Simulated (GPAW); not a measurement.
# Core-hole calculation of the Ag L₃ edge in AgI (F-43m), part 2 of 2

What does one-electron theory with a core hole give for the Ag L₃ edge of AgI (F-43m)?

GPAW 26.7.0; X-ray absorption from dipole matrix elements to empty bands, plane-wave PAW LDA.

So far. Step 2 (The field without a hole): The mesh shows a gap of 1.05 eV, so the hole is first treated in a charged cell, without the excited electron. Step 3 (Spectrum without a core hole, Ag atom 2): Main maxima below 30 eV (height): 5.2 eV (1.04), 11.0 eV (1.42), 16.8 eV (1.62), 22.2 eV (1.81) and 29.6 eV (1.59). At an L edge the dipole rule selects empty d and s states; the absorber's d shell is nominally full, so the onset shows only d character mixed into the empty bands.

The database entry behind the starting cell differs from later determinations by our own check (about 0.3 % short), so it need not match the best structure at ambient conditions.

### Step 5. Spectrum with FCH, Ag atom 2

The holes are 7.9 Å apart. In GPAW the data set carries the hole's charge, so charge=0 means a charged cell and charge=-1 a neutral one. The excited electron is left out and a uniform background balances the charge. After the field has converged, empty bands are computed with the density fixed and the dipole matrix elements are summed.

xas.py reads:

```python
import numpy as np
from ase import Atoms
from ase.parallel import parprint, paropen
from gpaw import GPAW, PW, FermiDirac, Mixer, MixerDif, setup_paths
from gpaw.test import gen
setup_paths.insert(0, '.')
gen('Ag', name='fch2p', xcname='LDA', corehole=(2, 1, 1), write_xml=True)
from gpaw.mpi import world
world.barrier()

atoms = Atoms('I6Ag6',
    cell=[[-3.2365, 6.473, -3.2365],
     [3.2365, 6.473, 3.2365],
     [6.473, -3.2365, -3.2365]],
    scaled_positions=[[0.625, 0.125, 0],
     [0.79166667, 0.625, 0.33333333],
     [0.95833333, 0.125, 0.66666667],
     [0.29166667, 0.125, 0.33333333],
     [0.45833333, 0.625, 0.66666667],
     [0.125, 0.625, 0],
     [0, 0, 0],
     [0.16666667, 0.5, 0.33333333],
     [0.33333333, 0, 0.66666667],
     [0.66666667, 0, 0.33333333],
     [0.83333333, 0.5, 0.66666667],
     [0.5, 0.5, 0]],
    pbc=True)
atoms.calc = calc = GPAW(legacy_gpaw=True, mode=PW(430), xc='LDA', setups={6: 'fch2p'},
    kpts={'size': (2, 2, 2), 'gamma': True}, occupations=FermiDirac(0.02),
    charge=0, mixer=Mixer(0.1, 5, 50), maxiter=150,
    convergence={'density': 0.0001}, txt='scf.txt')
energy = atoms.get_potential_energy() + calc.get_reference_energy()
ef = calc.get_fermi_level()
out = dict(energy=energy, fermi=ef, forces=atoms.get_forces().tolist())
parprint(f'all-electron energy {energy:.4f} eV, Fermi level {ef:.4f} eV')
ev = np.array([[calc.get_eigenvalues(k, s) for k in range(len(calc.get_ibz_k_points()))] for s in range(calc.get_number_of_spins())])
out['homo'], out['lumo'], out['counts'] = ev[ev < ef].max(), ev[ev > ef].min(), sorted(set((ev < ef).sum((0, 2)).tolist()))
out['filled'] = (ev[:, 0] < ef).sum(1).tolist()

from ase.units import Ha
from gpaw.xas import dipole_matrix_elements
nb = int(calc.get_number_of_electrons() / 2) + 244
top, nb = nb, nb + 8 + nb // 12
nscf = calc.fixed_density(kpts={'size': (2, 2, 2), 'gamma': True}, nbands=nb,
    convergence={'bands': top, 'eigenstates': 1e-5}, maxiter=60, txt='nscf.txt')
cell = atoms.cell.array
ops = [cell.T @ U.T @ np.linalg.inv(cell.T) for U in nscf.wfs.kd.symmetry.op_scc]
filled = [72]  # bands filled in the ground state, by spin
E = np.arange(-6, 34, 0.1)
fwhm = np.interp(E, [4, 25], [2.4, 3.5])
Y, X, zero, highest = 0, 0, 1e9, 1e9
for spin in range(nscf.get_number_of_spins()):
    wfs = nscf.wfs
    A = dipole_matrix_elements(wfs.setups[6])
    eps = np.zeros((wfs.kd.nibzkpts, nb))
    d = np.zeros((3, A.shape[1], wfs.kd.nibzkpts, nb), complex)
    for kpt in wfs.kpt_u:
        if kpt.s == spin and 6 in kpt.P_ani:
            eps[kpt.k] = kpt.eps_n * Ha
            d[:, :, kpt.k] = (kpt.weight * wfs.nspins / 2) ** 0.5 * np.inner(A, kpt.P_ani[6])
    world.sum(eps)
    world.sum(d)
    T = np.einsum('amkn,bmkn->abkn', d, d.conj()).real
    T = sum(np.einsum('ai,ijkn,bj->abkn', R, T, R) for R in ops) / len(ops)
    empty = np.ones_like(eps, bool) & (np.arange(nb) >= filled[spin])
    zero, highest = min(zero, eps[empty].min()), min(highest, eps[:, top - 1].min())
    lines = [(eps, T, empty)] if spin == 0 else lines + [(eps, T, empty)]
for eps, T, empty in lines:
    f = np.einsum('aakn->akn', T).reshape(3, -1)
    x = eps.ravel() - zero
    w = np.interp(x, E, fwhm) / 2.35482
    g = np.exp(-0.5 * ((E[:, None] - x) / w) ** 2) / (w * (2 * np.pi) ** 0.5)
    Y = Y + (f * empty.ravel()) @ g.T
    X = X + (f * ~empty.ravel()) @ g.T
out.update(E=E.round(2).tolist(), xas=Y.tolist(), xes=X.tolist(), zero=zero, valid=highest - zero, nk=len(eps), nb=nb)
for i in range(0, len(E), 10):
    parprint(f'{E[i]:7.2f}', *(f'{v:10.3e}' for v in Y[:, i]))
import json
with paropen('out.json', 'w') as f:
    json.dump(out, f)
```

Started as:

```
$ OMP_NUM_THREADS=1 mpirun -n 4 gpaw python xas.py
```

Numbers of over 12 decimals in the logs are rounded to 6 here.

Output:

```text
Input parameters:
  convergence: {density: 0.0001}
  kpts: {gamma: True,
         size: (2, 2, 2)}
  maxiter: 150
  mixer: {backend: pulay,
          beta: 0.1,
          method: separate,
          nmaxold: 5,
          weight: 50}
  mode: {ecut: 430.0,
         name: pw}
  occupations: {fixmagmom: False,
                name: fermi-dirac,
                width: 0.02}
  setups: {6: fch2p}

Initialize ...

[... PAW data sets ...]

Reference energy: -2023684.196903  # eV

Spin-paired calculation

[... convergence settings ...]
Symmetries present (total): 2
  [... symmetry matrices ...]

8 k-points: 2 x 2 x 2 Monkhorst-Pack grid + [1/4,1/4,1/4]
6 k-points in the irreducible part of the Brillouin zone
       k-points in crystal coordinates                weights
   0:     0.00000000    0.00000000    0.00000000          1/8
   1:     0.00000000    0.00000000    0.50000000          1/8
   2:     0.00000000    0.50000000    0.00000000          1/8
   3:     0.00000000    0.50000000    0.50000000          1/8
   4:     0.50000000    0.00000000    0.50000000          2/8
   5:     0.50000000    0.50000000    0.50000000          2/8

Wave functions: Plane wave expansion
  Cutoff energy: 430.000 eV
  Number of coefficients (min, max): 8222, 8267
  Pulay-stress correction: 0.000000 eV/Ang^3 (de/decut=0.000000)
  Using FFTW library
  Wavefunction extrapolation:
    Improved wavefunction reuse through dual PAW basis

Occupation numbers: Fermi-Dirac:
  width: 0.0200  # eV

Eigensolver
   Davidson(niter=2)

Densities:
  Coarse grid: 40*40*40 grid
  Fine grid: 80*80*80 grid
  Total Charge: 1.000000

Density mixing:
  Method: separate
  Backend: pulay
  Linear mixing parameter: 0.1
  old densities: 5
  Width of damping distribution: 1.1
  Damping of long wavelength oscillations: 50

[... Hamiltonian set-up ...]
Number of atoms: 12
Number of atomic orbitals: 96
Number of bands in calculation: 91
Number of valence electrons: 144
Bands to converge: occupied

... initialized

Initializing position-dependent things.

Density initialized from atomic densities
Creating initial wave functions:
  91 bands from LCAO basis set

                  I
               Ag
                    IAg

          IAg             I
                I      Ag
             Ag

                  IAg

Atomic positions and initial magnetic moments

Positions:
   0 I     -1.618250    4.854750   -1.618250    ( 0.0000,  0.0000,  0.0000)
   1 I      1.618250    8.091250   -1.618250    ( 0.0000,  0.0000,  0.0000)
   2 I      1.618250    4.854750   -4.854750    ( 0.0000,  0.0000,  0.0000)
   3 I      1.618250    1.618250   -1.618250    ( 0.0000,  0.0000,  0.0000)
   4 I      4.854750    4.854750   -1.618250    ( 0.0000,  0.0000,  0.0000)
   5 I      1.618250    4.854750    1.618250    ( 0.0000,  0.0000,  0.0000)
   6 Ag     0.000000    0.000000    0.000000    ( 0.0000,  0.0000,  0.0000)
   7 Ag     3.236500    3.236500    0.000000    ( 0.0000,  0.0000,  0.0000)
   8 Ag     3.236500   -0.000000   -3.236500    ( 0.0000,  0.0000,  0.0000)
   9 Ag    -0.000000    3.236500   -3.236500    ( 0.0000,  0.0000,  0.0000)
  10 Ag     3.236500    6.473000   -3.236500    ( 0.0000,  0.0000,  0.0000)
  11 Ag     0.000000    6.473000    0.000000    ( 0.0000,  0.0000,  0.0000)

Unit cell:
           periodic     x           y           z      points  spacing
  1. axis:    yes   -3.236500    6.473000   -3.236500    40     0.1641
  2. axis:    yes    3.236500    6.473000    3.236500    40     0.1869
  3. axis:    yes    6.473000   -3.236500   -3.236500    40     0.1716

  Lengths:   7.927774   7.927774   7.927774
  Angles:   99.594068 120.000000  70.528779

Effective grid spacing dv^(1/3) = 0.1852

iter:   1   -50.950758
iter:   2   -49.438140   -1.71  -1.45
iter:   3   -48.311097   -1.76  -1.55
iter:   4   -48.250412   -2.67  -1.78
iter:   5   -48.204005   -2.87  -1.91
iter:   6   -48.187386c  -3.81  -2.55
iter:   7   -48.181289c  -3.94  -2.67
iter:   8   -48.181531c  -4.95  -3.19
iter:   9   -48.180800c  -4.78  -3.27
iter:  10   -48.180788c  -5.97  -3.67
iter:  11   -48.180781c  -6.48  -3.67
iter:  12   -48.180770c  -6.67  -3.75
iter:  13   -48.180766c  -6.76  -4.29c
iter:  14   -48.180765c  -7.96c -4.53c

Converged after 14 iterations.

Dipole moment: (-10.636413, -7.896735, -10.636413) |e|*Ang

Energy contributions relative to reference atoms: (reference = -2023684.196903)

Kinetic:         -1.308199
Potential:      -15.869898
External:        +0.000000
XC:             -31.517787
Entropy (-ST):   -0.000000
Local:           +0.515118
SIC:             +0.000000
--------------------------
Free energy:    -48.180765
Extrapolated:   -48.180765

Showing only first 2 kpts
 Kpt  Band  Eigenvalues  Occupancy
  0    70      2.86767    2.00000
  0    71      2.87277    2.00000
  0    72      3.72023    0.00000
  0    73      5.28374    0.00000

  1    70      2.40090    2.00000
  1    71      2.65071    2.00000
  1    72      4.89390    0.00000
[...]
Fermi level: 3.30175

Gap: 0.847 eV
Transition (v -> c):
  (s=0, k=0, n=71, [0.00, 0.00, 0.00]) -> (s=0, k=0, n=72, [0.00, 0.00, 0.00])
No difference between direct/indirect transitions

Forces in eV/Ang:
  0 I     0.09812   -0.07044    0.09812
  1 I     0.00768   -0.02439   -0.02172
  2 I    -0.03934    0.09808    0.08115
  3 I     0.08115    0.09808   -0.03934
  4 I    -0.02172   -0.02439    0.00768
  5 I    -0.07600   -0.05847   -0.07600
  6 Ag   -0.04055   -0.02697   -0.04055
  7 Ag    0.15317    0.01628    0.01447
  8 Ag   -0.09406   -0.09495   -0.09725
  9 Ag   -0.09725   -0.09495   -0.09406
 10 Ag    0.01447    0.01628    0.15317
 11 Ag    0.01343    0.16494    0.01343
Scalar-relativistic atomic LDA calculation for Ag (Silver, Z=47)
Core hole in 2p state (2p occupation: 5.0)
750 radial gridpoints.
|------------------------------------------------|
|------------------------------------------------|
[... the atom generator's iteration count ...]

Energy contributions:
-------------------------
Kinetic:    +5382.049573
XC:          -139.239123
Potential: -10426.692819
-------------------------
Total:      -5183.882370

state      eigenvalue         ekin         rmax
-----------------------------------------------
1s^2.0 :  -935.706073  1180.107589        0.020
2s^2.0 :  -140.979903   246.562069        0.114
2p^5.0 :  -127.535719   235.527054        0.091
3s^2.0 :   -26.643061    69.777410        0.329
3p^6.0 :   -22.103455    65.181279        0.321
3d^10.0:   -14.891474    59.869649        0.266
4s^2.0 :    -4.104533    18.097505        0.804
4p^6.0 :    -2.742751    15.187674        0.851
4d^10.0:    -0.772646     9.230113        0.978
5s^1.0 :    -0.484124     2.113827        2.260
5p^0.0 :    -0.277542     1.241982        2.830
-----------------------------------------------
(units: Bohr and Hartree)

Generating PAW setup
Kinetic energy of the core from tauc = 5328.867514319916
Cutoffs:
rc(s)=2.430
rc(p)=2.510
rc(d)=2.230
rc(vbar)=2.460
rc(comp)=2.370
rc(nct)=2.510

Kinetic energy of the core states: 5196.508577
Charge: 1.0
Core electrons: 29.0
Valence electrons: 17.0
Pseudo-core charge: 0.052912
Shape function alpha=1.780
Pseudo-electron charge 5.158530
state    eigenvalue         norm
--------------------------------
5s(1) :    -0.484124     1.105036
*s    :     0.515876
4p(6) :    -2.742751     0.077046
5p(0) :    -0.277542     1.013030
4d(10):    -0.772646     0.353831
*d    :     0.227354
--------------------------------

Diagonalizing with gridspacing h=0.050

state   all-electron     PAW
-------------------------------
5s:      -0.484124    -0.484379
4p:      -2.742751    -2.743231
4d:      -0.772646    -0.773501
*f:                   -0.020772
-------------------------------
all-electron energy -2023732.3777 eV, Fermi level 3.3018 eV
[...]
31.00  3.279e-06  3.298e-06  3.279e-06
  32.00  3.571e-06  3.625e-06  3.571e-06
  33.00  3.780e-06  3.847e-06  3.780e-06
```

Run time: 3.6 min. Hardware: 4 MPI ranks of Arm Neoverse V2, shared host; peak memory 0.46 GiB.

The Ag L₃ spectrum, Ag atom 2, full core hole (charged cell) (energy from the lowest empty level; intensity scaled to a mean of 1 over the first 20 eV):

| E (eV) | intensity |
| --- | --- |
| -2.00 | 0.00 |
| -1.25 | 0.01 |
| -0.50 | 0.04 |
| 0.25 | 0.11 |
| 1.00 | 0.22 |
| 1.75 | 0.36 |
| 2.50 | 0.50 |
| 3.25 | 0.62 |
| 4.00 | 0.70 |
| 4.75 | 0.73 |
| 5.50 | 0.75 |
| 6.25 | 0.78 |
| 7.00 | 0.84 |
| 7.75 | 0.91 |
| 8.50 | 0.99 |
| 9.25 | 1.10 |
| 10.00 | 1.21 |
| 10.75 | 1.24 |
| 11.50 | 1.19 |
| 12.25 | 1.11 |
| 13.00 | 1.06 |
| 13.75 | 1.06 |
| 14.50 | 1.11 |
| 15.25 | 1.21 |
| 16.00 | 1.38 |
| 16.75 | 1.55 |
| 17.50 | 1.65 |
| 18.25 | 1.61 |
| 19.00 | 1.47 |
| 19.75 | 1.35 |
| 20.50 | 1.34 |
| 21.25 | 1.42 |
| 22.00 | 1.49 |
| 22.75 | 1.48 |
| 23.50 | 1.40 |
| 24.25 | 1.31 |
| 25.00 | 1.28 |
| 25.75 | 1.29 |
| 26.50 | 1.32 |
| 27.25 | 1.32 |
| 28.00 | 1.28 |
| 28.75 | 1.21 |
| 29.50 | 1.16 |
| 30.25 | 1.15 |
| 31.00 | 1.19 |
| 31.75 | 1.27 |

Main maxima below 30 eV (height): 10.6 eV (1.24), 17.6 eV (1.66), 22.4 eV (1.49) and 26.8 eV (1.32). 

### Step 6. Spectrum with FCH, Ag atom 2

This attempt departs from the first core-hole run: charge keyword to -2.

xas.py, as its differences from that of step 5:

```diff
@@ -29,3 +29,3 @@
     kpts={'size': (2, 2, 2), 'gamma': True}, occupations=FermiDirac(0.02),
-    charge=0, mixer=Mixer(0.1, 5, 50), maxiter=150,
+    charge=-2, mixer=Mixer(0.1, 5, 50), maxiter=150,
     convergence={'density': 0.0001}, txt='scf.txt')
```

Output:

```text
Input parameters:
  charge: -2
  convergence: {density: 0.0001}
  kpts: {gamma: True,
         size: (2, 2, 2)}
  maxiter: 150
  mixer: {backend: pulay,
          beta: 0.1,
          method: separate,
          nmaxold: 5,
          weight: 50}
  mode: {ecut: 430.0,
         name: pw}
  occupations: {fixmagmom: False,
                name: fermi-dirac,
                width: 0.02}
  setups: {6: fch2p}

Initialize ...

[...]
*d    :     0.227354
--------------------------------

Diagonalizing with gridspacing h=0.050

state   all-electron     PAW
-------------------------------
5s:      -0.484124    -0.484379
4p:      -2.742751    -2.743231
4d:      -0.772646    -0.773501
*f:                   -0.020772
-------------------------------
all-electron energy -2023722.5148 eV, Fermi level 5.3629 eV
[...]
32.00  3.591e-06  3.639e-06  3.591e-06
  33.00  3.797e-06  3.861e-06  3.797e-06
[key lines of the parts left out:]
Converged after 15 iterations.
Dipole moment: (-10.563626, -7.657767, -10.563626) |e|*Ang
Free energy:    -38.321745
Fermi level: 5.36294
```

Run time: 3.6 min. Hardware: 4 MPI ranks; peak memory 0.47 GiB.

The run finished. A setting was moved off its sound value on purpose, so it serves as a test and not as the result.

The fault put into the input: the charge keyword adds two electrons for one core hole.

The scaled spectrum changes by 2 % r.m.s. The highest intensity below 24 eV goes from 17.6 eV (1.66) to 17.8 eV (1.66).

| E (eV) | first run | this run |
| --- | --- | --- |
| -2.0 | 0.00 | 0.00 |
| -0.5 | 0.04 | 0.03 |
| 1.0 | 0.22 | 0.20 |
| 2.5 | 0.50 | 0.52 |
| 4.0 | 0.70 | 0.73 |
| 5.5 | 0.75 | 0.76 |
| 7.0 | 0.84 | 0.84 |
| 8.5 | 0.99 | 0.97 |
| 10.0 | 1.21 | 1.19 |
| 11.5 | 1.19 | 1.19 |
| 13.0 | 1.06 | 1.06 |
| 14.5 | 1.11 | 1.11 |
| 16.0 | 1.38 | 1.35 |
| 17.5 | 1.65 | 1.65 |
| 19.0 | 1.47 | 1.48 |
| 20.5 | 1.34 | 1.36 |
| 22.0 | 1.49 | 1.51 |
| 23.5 | 1.40 | 1.42 |
| 25.0 | 1.28 | 1.29 |
| 26.5 | 1.32 | 1.34 |
| 28.0 | 1.28 | 1.31 |
| 29.5 | 1.16 | 1.19 |
| 31.0 | 1.19 | 1.21 |

### Step 7. What the core hole does

Both curves are counted from their own zero, so only the shift of weight within the empty states shows.

| E (eV) | no hole | FCH |
| --- | --- | --- |
| -2.0 | 0.00 | 0.00 |
| -1.0 | 0.01 | 0.02 |
| 0.0 | 0.04 | 0.08 |
| 1.0 | 0.17 | 0.22 |
| 2.0 | 0.45 | 0.40 |
| 3.0 | 0.72 | 0.58 |
| 4.0 | 0.91 | 0.70 |
| 5.0 | 1.03 | 0.74 |
| 6.0 | 0.99 | 0.77 |
| 7.0 | 0.90 | 0.84 |
| 8.0 | 0.95 | 0.93 |
| 9.0 | 1.02 | 1.06 |
| 10.0 | 1.21 | 1.21 |
| 11.0 | 1.42 | 1.23 |
| 12.0 | 1.19 | 1.14 |
| 13.0 | 0.80 | 1.06 |
| 14.0 | 0.83 | 1.08 |
| 15.0 | 1.20 | 1.17 |
| 16.0 | 1.52 | 1.38 |
| 17.0 | 1.62 | 1.60 |
| 18.0 | 1.38 | 1.64 |
| 19.0 | 1.06 | 1.47 |
| 20.0 | 1.09 | 1.33 |
| 21.0 | 1.49 | 1.39 |
| 22.0 | 1.80 | 1.49 |
| 23.0 | 1.68 | 1.46 |
| 24.0 | 1.33 | 1.34 |
| 25.0 | 1.07 | 1.28 |
| 26.0 | 0.97 | 1.30 |
| 27.0 | 1.03 | 1.32 |
| 28.0 | 1.27 | 1.28 |
| 29.0 | 1.54 | 1.19 |
| 30.0 | 1.56 | 1.15 |
| 31.0 | 1.30 | 1.19 |
| 32.0 | 1.06 | 1.30 |

With each curve scaled to its own mean, the area from −2 to 6 eV with the hole is 3.1 against 3.8, and the centre of weight from −1 to 20 eV moves by +0.6 eV (first and strongest maxima below 20 eV: 5.2 eV (1.04), 11.0 eV (1.42) and 16.8 eV (1.62) without the hole, 10.6 eV (1.24) and 17.6 eV (1.66) with it): the weight at the onset falls.

### Step 8. Results

```
absorber and edge             : Ag L₃, atom 2 of the ground-state input (counted from 1)
surroundings                  : 4 I at 2.80 Å (tetrahedral, site symmetry -43m)
highest intensity below 24 eV : 17.6 eV above the zero, height 1.66
```

In words: The Ag L₃ edge of atom 2, with 4 I at 2.80 Å (tetrahedral, site symmetry -43m), has its highest intensity of the first 24 eV at 17.6 eV above the zero, 1.7 times the mean level of the first 20 eV (Gaussian full width 2.4 eV up to 4 eV, rising linearly to 3.5 eV at 25 eV). With each curve scaled to its own mean, the area from −2 to 6 eV with the hole is 3.1 against 3.8, and the centre of weight from −1 to 20 eV moves by +0.6 eV (first and strongest maxima below 20 eV: 5.2 eV (1.04), 11.0 eV (1.42) and 16.8 eV (1.62) without the hole, 10.6 eV (1.24) and 17.6 eV (1.66) with it): the weight at the onset falls. Only the L₃ part is meant: spin–orbit coupling of the core level isn't computed and the L₂ copy isn't added. The script folds with a Gaussian, whereas the core hole's own line is a Lorentzian, so the onset is too steep and the first peak too high. The mesh is coarse (0.48 Å⁻¹ between points), so small maxima may be mesh ripples. Lifetime broadening is put in by hand, and intensities beyond about 20 eV depend on it and on the partial waves. The structure is a published determination, not relaxed.

[Banner, clock and machine lines of the logs are left out without a mark of their own.]

[Logs are printed without paths, hosts, clocks, repeated set-up lines and the standing remarks that a program may print on its own settings, such as how far it seeks lower states.]

[Hosts, paths, dates, database ids (printed as entryN), source tags and the programs' standing remarks are cut or masked in the printed files.]

[Lists of maxima count a maximum above −3 eV only where it reaches 4 % of the highest in the window and stands out from its surroundings by 2 % of it (1.5 % where it reaches 55 %); shoulders and weaker maxima are passed over, and of the rest the first, up to two pre-edge ones and the few strongest are named.]
